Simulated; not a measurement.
Records of electronic-structure calculations.

### Lattice dynamics of BaIrO3 (Pm-3m)

Symmetry: Pm-3m, No. 221, cubic system. The conventional cell has a = 4.001 Å, b = 4.001 Å, c = 4.001 Å, α = 90.00°, β = 90.00°, γ = 90.00°. Nearest to Ba lie 12 O at 2.83 Å. Nearest to Ir lie 6 O at 2.00 Å. Nearest to O lie 2 Ir at 2.00 Å and 4 Ba at 2.83 Å. Farther neighbours and most contacts between anions are not listed.

```
Ba Ir O
1.0
     4.00103    0.00000    0.00000
     0.00000    4.00103    0.00000
     0.00000    0.00000    4.00103
Ba Ir O
1 1 3
Cartesian
  2.0005 2.0005 2.0005
  0.0000 0.0000 0.0000
  2.0005 0.0000 0.0000
  0.0000 2.0005 0.0000
  0.0000 0.0000 2.0005
```

| Item | Value |
| --- | --- |
| method | DFT PBEsol, scalar-relativistic, plane waves, PAW; PAW set soft_1 |
| program | unnamed code |
| settings of one run | cutoff 420 eV, 12×12×12 k-mesh, 4×4×4 q-mesh, Methfessel-Paxton occupations, smearing width 0.2 eV, PAW set soft 1 |
| cost | 5 runs, 20 min in all on 4 threads of Intel Xeon Platinum 8559C (Emerald Rapids), shared host (the runs of this entry) |
| notes | This run has no spin polarisation, although Ir can carry a moment. The program’s warnings: eigensolver not converged and vibrations at or below zero. With no gap, or one that is small against the smearing, the frequencies hang on the k mesh and the smearing, most of all near Kohn anomalies. The phonon runs are without spin polarisation, although the cell has an odd electron count. Spin-orbit coupling is left out, which can matter for the heavy elements here. The PAW files were made for PBE and serve the other functionals too. A phonon run warned that its eigensolver left some bands unconverged in a pass. These are harmonic frequencies at zero temperature: anharmonic shifts, linewidths and thermal expansion are left out. |
| space group after relaxation (within 0.01 Å) | Pm-3m |
| volume per atom | 12.8 Å³ |
| electronic character | no gap on this mesh |
| highest optical mode at the zone centre (no LO-TO term) | 559 cm⁻¹ |
| lowest optical zone-centre mode | 48.1 cm⁻¹ |
| lowest mode on the q mesh (acoustic modes at Γ apart) | -191 cm⁻¹ |
| highest frequency on the path or at a solved wavevector | 719 cm⁻¹ |
| imaginary modes on the 4×4×4 q mesh | yes |

Modes are clearly imaginary (beyond 10i cm⁻¹) at 9 of the 10 irreducible wavevectors, most at q = (-0.5, -0.5, -0.5) (190.9i cm⁻¹), so this structure is not a minimum of the energy. The optical modes at Γ span 48 to 559 cm⁻¹.

[Logs are printed without paths, hosts, clocks, repeated set-up lines and the standing remarks that a program may print on its own settings, such as how far it seeks lower states.]

[Hosts, paths, dates, database ids (printed as entryN), source tags and the programs' standing remarks are cut or masked in the printed files.]
